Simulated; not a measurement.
# Polarisability and absorbance of two-dimensional SnBr2 (model structure), part 2 of 2

Wanted: the polarisability per area and the absorbance of a SnBr2 (model structure) sheet. The structure is a model built here, which may or may not match a known phase.

DFT, PBE, plane-wave PAW, default files, scalar-relativistic, independent-particle optical response without local fields.

So far: The starting structure; Relaxation.

## Step 3: Ground state and bands

The self-consistent density comes first; it also tells whether there is a gap, which decides the occupations and the need for a Drude term.

This step: DFT, PBE, plane-wave PAW, default files, scalar-relativistic, ground state.

The cell differs from the one that the last finished run ended in (c 29.985 → 18.350 Å).

Input file input.yaml:

```yaml
crystal:
  lattice:
    - [4.3752771818, 3.7e-09, 0.0]
    - [-2.187638594, 3.7891011862, 0.0]
    - [0.0, 0.0, 18.35]
  atoms:
    - { symbol: Sn, position: [0.3333333333, 0.6666666667, 0.5] }
    - { symbol: Br, position: [0.0, 0.0, 0.591221346] }
    - { symbol: Br, position: [0.6666666667, 0.3333333333, 0.408778654] }
kpoints:
  mp_grid: { grid: [7, 7, 1] }
  band_path:
    path:
      - [0.0, 0.0, 0.0]
      - [0.5, 0.0, 0.0]
      - [0.33333333, 0.33333333, 0.0]
      - [0.0, 0.0, 0.0]
    npoints: 20
scf:
  occupations: { method: fermi_dirac, width: 0.05 }
  n_extra_bands: 7
hamiltonian:
  xc: pbe
  pseudopotentials: { kind: paw }
output:
  forces: true
  stress: true
  populations: true
  write_bands: true
  write_density: true
  write_potential: true
  elf: true
  volumetric_format: npy
```

Command:

```console
> dft run input.yaml --threads 4 --pin off --max-ram 8192MiB --backend cpu --events-out ev --progress --plain --runs-dir out
```

Numbers of over 12 decimals in the logs are rounded to 6 here.

What it wrote:

```text
[...]
Crystal: 3 atoms, lattice volume = 304.213 Å³
Basis set: ecut = 420 eV, 6007 PW (Γ), exchange–correlation on 60×60×250 points (8 copies of the dense FFT grid, shifted against one another)
Bands: 21, of which v1, the nominal top of the filled ones, is band 14 counted from 1 (13 counted from 0)
Symmetry: 12 space group operations
[...]
k-points: 8 of 49
[...]
SCF iter   1: F=—  HF=-11592.913725 eV  |F-HF|=—  |Δ(HF+E_count)|=         —  Δρ=4.31e-4  dr2=1.60e-3  ethr=1.77e-3  ⟨swp⟩=9.2  Hψ=1135  notcnv=0
[...]
SCF iter   6: F=-11592.914410 eV  HF=-11592.914410 eV  |F-HF|=1.97e-8  |Δ(HF+E_count)|=   3.25e-8  Δρ=2.48e-6  dr2=4.98e-8  ethr=3.57e-10  ⟨swp⟩=17.4  Hψ=1458  notcnv=0
SCF 1 converged in 6 iterations: F = -11592.914410 eV  dr2 = 4.98e-8
[...]
NSCF: frozen V_eff on 61 k-points
WARN: The output density's exchange-correlation potential varies sharply where the density is thin. Do not read a vacuum level from v_tot or v_xc, or from such a field of the output density. On a cell that repeats whose density bears no net charge and no dipole along the vacuum's axis use v_es (v_loc + v_h of the components); under efield.dipole_correction with no amplitude use v_es + v_field, which holds any externa [...]
SCF converged after 6 iterations
Free energy (F): -11592.914410 eV
[...]
Internal energy: -11592.914410 eV  (E = F + TS)
E sigma→0 (E₀):  -11592.914410 eV
Fermi energy:    -2.035436 eV
[...]
--- Forces (eV/Å), atoms counted from 1 ---
  atom   1  Sn     0.00000000     0.00000000     0.00000000
  atom   2  Br     0.00000000     0.00000000    -0.01357281
  atom   3  Br     0.00000000    -0.00000000     0.01357281
  max |Σ_I F_I| component: 1.85e-17 eV/Å
--- Stress (GPa, compression-positive) ---
        0.024320       0.000000      -0.000000
        0.000000       0.024320       0.000000
       -0.000000       0.000000      -0.023974
  P = ⅓ Tr σ = 0.0082 GPa (0.082 kbar)
--- Band table (eV; the first three rows and the last of 8) ---
  k-point 0: bands = [... 10 lower, -4.6825, -4.6045, -4.6045, -3.6941, -0.9827, 0.4807, 0.4807, 2.7459, ... 3 higher]
  k-point 1: bands = [... 10 lower, -4.8755, -4.6628, -4.5352, -3.3933, -0.5098, 0.3291, 0.6456, 3.0478, ... 3 higher]
  k-point 2: bands = [... 10 lower, -5.2613, -4.6290, -4.5564, -3.3472, -0.2009, 0.8754, 0.9391, 3.4268, ... 3 higher]
  k-point 7: bands = [... 10 lower, -5.6741, -4.7659, -4.6094, -3.2067, 0.7504, 0.7557, 1.2951, 4.3545, ... 3 higher]
--- Löwdin populations: 3 sites ---
  site symbol       q [e]
     0     Sn     13.4463
     1     Br      7.2364
     2     Br      7.2364
  spilling = 0.002884 (of n_electrons = 28.000000)
```

Run time: 2.2 s. Hardware: 4 threads of Intel Xeon 6975P-C (Granite Rapids), shared host; peak memory 0.59 GiB.

The column dr2 measures how far the density is from self-consistency, as an energy; F and HF (Harris–Foulkes) agree once it is small.

Read-outs, printed or worked out from the files:

```
free energy                  : -11592.9144 eV
Fermi energy                 : -2.035 eV
gap by band count            : 2.224 eV
electrons                    : 28
symmetry operations          : 12
gap on the k-mesh            : 2.224 eV
gap on the path              : 2.204 eV
least direct gap on the path : 2.711 eV
```

There is a gap, 2.20 eV on the path, so no carriers' term is needed. The cell is left with forces up to 0.01 eV/Å after its relaxation.

The electronic bands at the labelled points (eV, zero at the Fermi level; v1 is the highest filled band, c1 the lowest empty one):

```
  point     v4     v3     v2     v1    c1    c2    c3    c4
      Γ  -2.65  -2.57  -2.57  -1.66  1.05  2.52  2.52  4.78
halfway  -3.15  -2.60  -2.51  -1.28  1.80  2.73  2.91  5.37
      M  -3.36  -2.59  -2.58  -1.57  1.95  3.15  3.38  5.15
halfway  -3.50  -2.69  -2.58  -1.31  2.39  2.98  3.36  5.60
      K  -3.78  -2.65  -2.65  -1.15  2.84  2.84  3.36  6.53
halfway  -3.00  -2.74  -2.52  -1.21  2.25  2.42  3.06  5.64
      Γ  -2.65  -2.57  -2.57  -1.66  1.05  2.52  2.52  4.78
```

Electrostatic potential energy in the ca plane at fractional y = 0.000, with atoms of Br within 0.2 Å of it. With pseudopotentials it is smooth inside the atoms' cores, unlike the true potential.

Ten even steps from '0' (-17 eV) to '9' (3 eV), each cell a mean:
```
99999999999999999999998600004899999999999999
99999999999999999999888741027999999999999999
99999999999999999998887877789999999999999999
99999999999999999888766788999999999999999999
99999999999999999877765678999999999999999999
99999999999999999887766678999999999999999999
99999999999999999988877788899999999999999999
99999999999999999999888874468999999999999999
99999999999999999999988720005999999999999999
99999999999999999999998600003899999999999999
```
Atoms in or near the plane, at fractional coordinates: Br at (0.59, 0.00).

Valence density in the ca plane at fractional y = 0.000, with atoms of Br within 0.2 Å of it. It is the smooth field of the valence electrons, not physical close to the nuclei.

Ten steps, logarithmic in the rise over the least value, from '0' (0.0 e/Å³) to '9' (1.1 e/Å³), each cell a mean:
```
00000000000000001111235799998531000000000000
00000000000000011222234689997420000000000000
00000000000000123444444567765310000000000000
00000000000000134566555544432100000000000000
00000000000000135666666543221000000000000000
00000000000000135666665543321100000000000000
00000000000000124555555555553200000000000000
00000000000000012333334578876310000000000000
00000000000000001122234799998520000000000000
00000000000000000111135799799631000000000000
```
Atoms in or near the plane, at fractional coordinates: Br at (0.59, 0.00).

## Step 4: Spectrum

The spectrum is a sum over vertical transitions between filled and empty bands at the fixed density, so many empty bands are needed.

This step: DFT, PBE, plane-wave PAW, default files, scalar-relativistic, independent-particle optical response without local fields.

input.yaml, the sections that differ from step 3:

```yaml
kpoints:
  mp_grid: { grid: [7, 7, 1] }
scf:
  occupations: { method: fixed }
output:
  optics:
    e_range: [0, 15]
    de: 0.05
    sigma: 0.1
    nscf_kmesh: { grid: [12, 12, 1] }
    bands: { spectra_wanted_up_to: 15 }
# crystal, hamiltonian: as in step 3
```

What it wrote:

```text
[...]
Crystal: 3 atoms, lattice volume = 304.213 Å³
Basis set: ecut = 420 eV, 6007 PW (Γ)
Bands: 18, of which v1, the nominal top of the filled ones, is band 14 counted from 1 (13 counted from 0)
Symmetry: 12 space group operations
[...]
k-points: 8 of 49
[...]
SCF iter   1: F=—  HF=-11592.913220 eV  |F-HF|=—  |Δ(HF+E_count)|=         —  Δρ=4.52e-4  dr2=1.59e-3  ethr=1.77e-3  ⟨swp⟩=5.4  Hψ=702  notcnv=0  defer=9
[...]
SCF iter   9: F=-11592.914527 eV  HF=-11592.914527 eV  |F-HF|=0.00e0  |Δ(HF+E_count)|=  3.64e-12  Δρ=3.35e-8  dr2=9.15e-12  ethr=1.00e-12  ⟨swp⟩=7.4  Hψ=868  notcnv=0
SCF 1 converged in 9 iterations: F = -11592.914527 eV  dr2 = 9.15e-12
[...]
output.optics: what the bands over the 69 summed would add to eps1, eps2 and the energy-loss function is held between a lower and an upper bound (7 Lanczos steps). eps1, eps2 and their loss function (loss_summed_bands) are given on every row as the summed bands alone make them. Along an axis, on a row where the two bounds hold the loss function to about 1 % of the greater of itself and 0.5 % of |1/eps|, its cell (loss_completed) is given, with the completed eps1 and eps2 that it is formed of (a cell that is left empty reads nan in the table and null in the record). The two bounds hold it so along every axis on all 301 rows up to 15.000 eV. [rest of the remark cut]
SCF converged after 9 iterations
Free energy (F): -11592.914527 eV
[...]
Internal energy: -11592.914527 eV  (E = F + TS)
E sigma→0 (E₀):  -11592.914527 eV
Fermi energy:    -3.206725 eV
[...]
--- Band table (eV; the first three rows and the last of 8) ---
  k-point 0: bands = [... 10 lower, -4.6825, -4.6045, -4.6045, -3.6941, -0.9827, 0.4806, 0.4806, 2.7444]
  k-point 1: bands = [... 10 lower, -4.8754, -4.6627, -4.5352, -3.3933, -0.5098, 0.3290, 0.6454, 3.0460]
  k-point 2: bands = [... 10 lower, -5.2613, -4.6290, -4.5564, -3.3472, -0.2009, 0.8754, 0.9390, 3.4272]
  k-point 7: bands = [... 10 lower, -5.6741, -4.7659, -4.6094, -3.2067, 0.7503, 0.7556, 1.2950, 4.3547]
```

Run time: 12 s. Hardware: 4 threads; peak memory 1.3 GiB; 44 s of CPU time.

This step gave:

```
static polarisability along x                         : 2.606 Å
onset (0.5 % absorbance, or the direct gap if higher) : 2.909 eV
strongest absorbance peak                             : 4.498 eV
peak absorbance                                       : 21.41 %
least direct gap on the mesh                          : 2.711 eV
bands summed                                          : 69
spectra valid up to                                   : 20.46 eV
program's estimate of the k-sum error in Im epsilon   : 0.11 %
electrons in the f-sum                                : 18.93
```

The absorbance of the free sheet, E ∥ x or y by photon energy; read off at these points:

photon energy (eV), absorbance of the free sheet, E ∥ x or y (%) and a bar:
```
    2.500        0.0 
    2.750        0.0 
    3.000        1.3 ##
    3.250        2.6 ####
    3.500        4.2 ######
    3.750       11.2 ################
    4.000       15.2 #####################
    4.250       16.9 ########################
    4.500       21.4 ##############################
    4.750       11.8 ################
    5.000       10.4 ###############
    5.250        9.6 #############
    5.500       12.1 #################
    5.600       12.6 ##################
    5.750       10.9 ###############
    6.000        8.7 ############
    6.250        1.8 ###
    6.500        1.6 ##
    6.750        3.5 #####
    6.850        4.7 #######
    7.000        4.1 ######
    7.250        4.2 ######
    7.500        2.4 ###
    7.750        2.6 ####
    8.000        3.8 #####
    8.250        3.3 #####
    8.500        6.3 #########
    8.700       12.3 #################
    8.750       11.9 #################
    9.000       11.4 ################
    9.250        9.8 ##############
    9.500       10.3 ##############
    9.750        8.6 ############
   10.000        7.4 ##########
   10.250        6.8 ##########
   10.500        6.3 #########
   10.750        5.3 #######
   11.000        5.2 #######
   11.250        4.9 #######
   11.500        5.8 ########
   11.750        5.3 #######
   12.000        5.7 ########
   12.250        6.3 #########
   12.500        4.6 ######
   12.750        3.7 #####
   13.000        4.9 #######
   13.250        4.6 ######
   13.450        5.4 ########
   13.500        5.3 #######
   13.750        3.8 #####
   14.000        4.1 ######
   14.250        4.1 ######
   14.500        3.2 ####
   14.750        3.0 ####
   15.000        3.8 #####
```

The Im polarisability per area, E ∥ x or y by photon energy; read off at these points:

photon energy (eV), Im polarisability per area, E ∥ x or y (Å) and a bar:
```
     2.50       0.00 
     3.00       0.72 ##
     3.50       1.97 ######
     4.00       7.12 ######################
     4.10       8.77 ###########################
     4.50       9.69 ##############################
     5.00       3.67 ###########
     5.50       3.96 ############
     5.60       4.07 #############
     6.00       2.52 ########
     6.50       0.39 #
     7.00       0.96 ###
     7.50       0.50 ##
     8.00       0.78 ##
     8.50       1.25 ####
     8.70       2.55 ########
     9.00       2.26 #######
     9.50       1.91 ######
    10.00       1.27 ####
    10.50       1.00 ###
    11.00       0.79 ##
    11.50       0.84 ###
    12.00       0.79 ##
    12.50       0.60 ##
    13.00       0.62 ##
    13.50       0.65 ##
    14.00       0.48 #
    14.50       0.36 #
    15.00       0.42 #
```

Re polarisability per area, E ∥ x or y against photon energy:

photon energy (eV), Re polarisability per area, E ∥ x or y (Å) and a bar from the least value:
```
      0.0       2.61 #################
      0.5       2.63 #################
      1.0       2.73 #################
      1.5       2.90 ##################
      2.0       3.21 ###################
      2.5       3.79 ####################
      3.0       5.35 #########################
      3.5       7.28 ##############################
      4.0       6.59 ############################
      4.5      -0.32 #########
      5.0      -1.41 ######
      5.5      -0.94 #######
      6.0      -3.40 
      6.5      -1.08 #######
      7.0      -0.60 ########
      7.5      -0.36 #########
      8.0       0.22 ##########
      8.5       1.14 #############
      9.0      -0.16 #########
      9.5      -0.56 ########
     10.0      -0.72 ########
     10.5      -0.77 #######
     11.0      -0.67 ########
     11.5      -0.60 ########
     12.0      -0.51 ########
     12.5      -0.77 #######
     13.0      -0.48 ########
     13.5      -0.58 ########
     14.0      -0.49 ########
     14.5      -0.55 ########
     15.0      -0.38 ########
```

## Step 5: Static response with local fields

Perturbation theory gives the static response with local fields and the functional's kernel, and it needs no empty bands.

This step: DFT, PBE, plane-wave PAW, default files, scalar-relativistic, static field response by perturbation theory with local fields.

input.yaml, the sections that differ from step 4:

```yaml
crystal:
  lattice:
    - [4.3752771818, 3.7e-09, 0.0]
    - [-2.187638594, 3.7891011862, 0.0]
    - [0.0, 0.0, 18.35]
  atoms:
    - { symbol: Sn, position: [0.3333333333, 0.6666666667, 0.5] }
    - { symbol: Br, position: [0.0, 0.0, 0.591221346] }
    - { symbol: Br, position: [0.6666666667, 0.3333333333, 0.408778654] }
  periodic: [true, true, false]
dielectric: {}
# kpoints, scf, hamiltonian: as in step 4
# output: removed
```

What it wrote:

```text
[...]
Warning: crystal.symmetry: narrowed to the stabiliser of the run's FFT grids — unitary ops 12 → 6. A dielectric: run reduces its k-points by its symmetry operations and, unless it solves one direction alone, fills in the field directions that it does not solve by them, which is exact only for operations that map its FFT grids onto themselves: under any other, a row that it fills in would bear another direction's share of the grids' error, or an atom's Born charges a like atom's. Excluded: 6 operations. The run can therefore solve more perturbations, solve them on more k-points, or both, and cost more. [rest of the remark cut]
[...]
Crystal: 3 atoms, lattice volume = 505.568 Å³
Basis set: ecut = 420 eV, 9971 PW (Γ), exchange–correlation on 60×60×432 points (8 copies of the dense FFT grid, shifted against one another)
Bands: 18, of which v1, the nominal top of the filled ones, is band 14 counted from 1 (13 counted from 0)
Symmetry: 12 space group operations
k-points: 16 of 49 (irreducible under 2 space group operations, time reversal used)
[...]
SCF iter   1: F=—  HF=-11592.914405 eV  |F-HF|=—  |Δ(HF+E_count)|=         —  Δρ=3.20e-4  dr2=1.89e-3  ethr=1.77e-3  ⟨swp⟩=6.3  Hψ=1528  notcnv=0  defer=26
[...]
SCF iter   8: F=-11592.914406 eV  HF=-11592.914406 eV  |F-HF|=7.09e-11  |Δ(HF+E_count)|=   3.61e-9  Δρ=9.35e-8  dr2=5.85e-11  ethr=1.00e-12  ⟨swp⟩=18.0  Hψ=2074  notcnv=0
SCF 1 converged in 8 iterations: F = -11592.914406 eV  dr2 = 5.85e-11
[...]
DFPT response loops at Γ: preconditioner auto → none (the input reference at scf.mixing.eps_inf says where Resta's filter doesn't serve); β = 0.50; Broyden in place of MSR1
── the response to a field inside a basis, on 8×8×1 k-points: an SCF that follows is theirs, and a resumed run solves both again ──
Bands: 15, of which v1, the nominal top of the filled ones, is band 14 counted from 1 (13 counted from 0)
k-points: 20 of 64 (irreducible under 2 space group operations, time reversal used)
[...]
Eigensolver: Dense (20 Hₖ)
SCF iter   1: F=—  HF=-11592.911132 eV  |F-HF|=—  |Δ(HF+E_count)|=         —  Δρ=2.38e-5  dr2=7.18e-7  ethr=1.00e-1
[...]
SCF iter   3: F=-11592.911135 eV  HF=-11592.911135 eV  |F-HF|=4.47e-9  |Δ(HF+E_count)|=   9.07e-7  Δρ=9.85e-7  dr2=8.84e-9  ethr=7.42e-10
SCF 1 converged in 3 iterations: F = -11592.911135 eV  dr2 = 8.84e-9
[...]
SCF converged after 8 iterations
Free energy (F): -11592.914406 eV
[...]
Internal energy: -11592.914406 eV  (E = F + TS)
E sigma→0 (E₀):  -11592.914406 eV
Fermi energy:    -6.542984 eV
[...]
--- Band table (eV; the first three rows and the last of 16) ---
  k-point 0: bands = [... 10 lower, -8.0188, -7.9408, -7.9408, -7.0304, -4.3190, -2.8556, -2.8556, -0.5579]
  k-point 1: bands = [... 10 lower, -8.2117, -7.9990, -7.8714, -6.7295, -3.8461, -3.0072, -2.6908, -0.2783]
  k-point 2: bands = [... 10 lower, -8.5976, -7.9653, -7.8926, -6.6834, -3.5372, -2.4609, -2.3972, 0.0781]
  k-point 15: bands = [... 10 lower, -8.6506, -8.1063, -7.8918, -6.6428, -3.1191, -2.5183, -2.1498, 0.2605]
--- Dielectric response (ions clamped): 3 representative field directions + reference, inside a basis on a mesh of 64 k-points (Σ response iterations 15) ---
  ε∞ (high-frequency dielectric tensor):
        1.949524     0.000000    -0.000000
        0.000000     1.949524    -0.000000
       -0.000000     0.000000     1.157040
  α∞ (the layer's polarisability for a field applied outside it; Å, Gaussian; ε∞ is over the cell's 30.496 Å):
        2.304273     0.000000    -0.000000
        0.000000     2.304273    -0.000000
       -0.000000     0.000000     0.381100
  Born effective charges Z* (e; rows j = field, columns β = displacement):
    site 0:
         4.18394    0.00000    0.00000
        -0.00000    4.18394   -0.00000
         0.00000   -0.00000    0.44300
    site 1:
        -2.09197   -0.00000   -0.00000
         0.00000   -2.09197    0.00000
        -0.00000    0.00000   -0.22150
    site 2:
        -2.09197   -0.00000    0.00000
         0.00000   -2.09197    0.00000
        -0.00000    0.00000   -0.22150
  Z* charge neutrality: 2.508e-3 e pre-enforcement
  solved inside a basis spanned on kpoints, on 8×8×1 k-points, its susceptibility summed on 12×12×1: ε∞ is read to err by 4.5e-3, Z* by 1.6e-2 e (field_mesh: kpoints solves on kpoints); Z* is corrected for what the basis lacks
```

Elapsed: 23 s, on 4 threads; peak memory 1.3 GiB.

Numbers from this step:

- static polarisability along x: 2.304 Å

Polarisability per area with local fields (Å):

```
2.30 0.00 0.00
0.00 2.30 0.00
0.00 0.00 0.38
```

Diagonal elements. Born, by row:

```
atom  Z*xx (e)  Z*yy (e)  Z*zz (e)
 Sn1     4.184     4.184     0.443
 Br2    -2.092    -2.092    -0.222
 Br3    -2.092    -2.092    -0.222
```

The principal values of the polarisability per area with local fields are 0.38, 2.30 and 2.30 Å.

## Step 6: Outcome

```yaml
gap_on_the_path: 2.20 eV
least_direct_gap_on_the_path: 2.71 eV
static_polarisability_along_x: 2.61 Å
onset_0p5_absorbance_or_the_direct_gap_if_higher: 2.91 eV
strongest_absorbance_peak: 4.50 eV
peak_absorbance: 21.4 %
static_polarisability_along_x_static_response_with_local_fields: 2.30 Å
```

In words: At this level (PBE, independent particles) the SnBr2 sheet has a static in-plane polarisability of 2.61 Å (2.30 Å with local fields) and absorbs 0.0 % of green light at normal incidence. The gap is indirect (2.20 eV), so absorption without phonons can begin only at the direct gap of 2.71 eV. In the base run the highest peak of the absorbance is 21.4 % of normally incident light, at 4.50 eV (E ∥ x, up to 15 eV). With local fields and the functional's kernel the static response is 2.30 against 2.61 for independent particles (-12 %). In the base spectrum excitons and phonon-assisted transitions are missing, and so are local fields; PBE gaps are as a rule too small, which pulls the onset down and the polarisability up. In the base run ε includes the program's bounded estimate of what the bands above those summed add. Spin-orbit coupling is left out although heavy atoms are present. In the base run the cell is 18.4 Å high, and the in-plane polarisability is (ε − 1) times that height over 4π; a run in another cell uses its own height.

[Logs are printed without paths, hosts, clocks, repeated set-up lines and the standing remarks that a program may print on its own settings, such as how far it seeks lower states.]

[Hosts, paths, dates, database ids (printed as entryN), source tags and the programs' standing remarks are cut or masked in the printed files.]
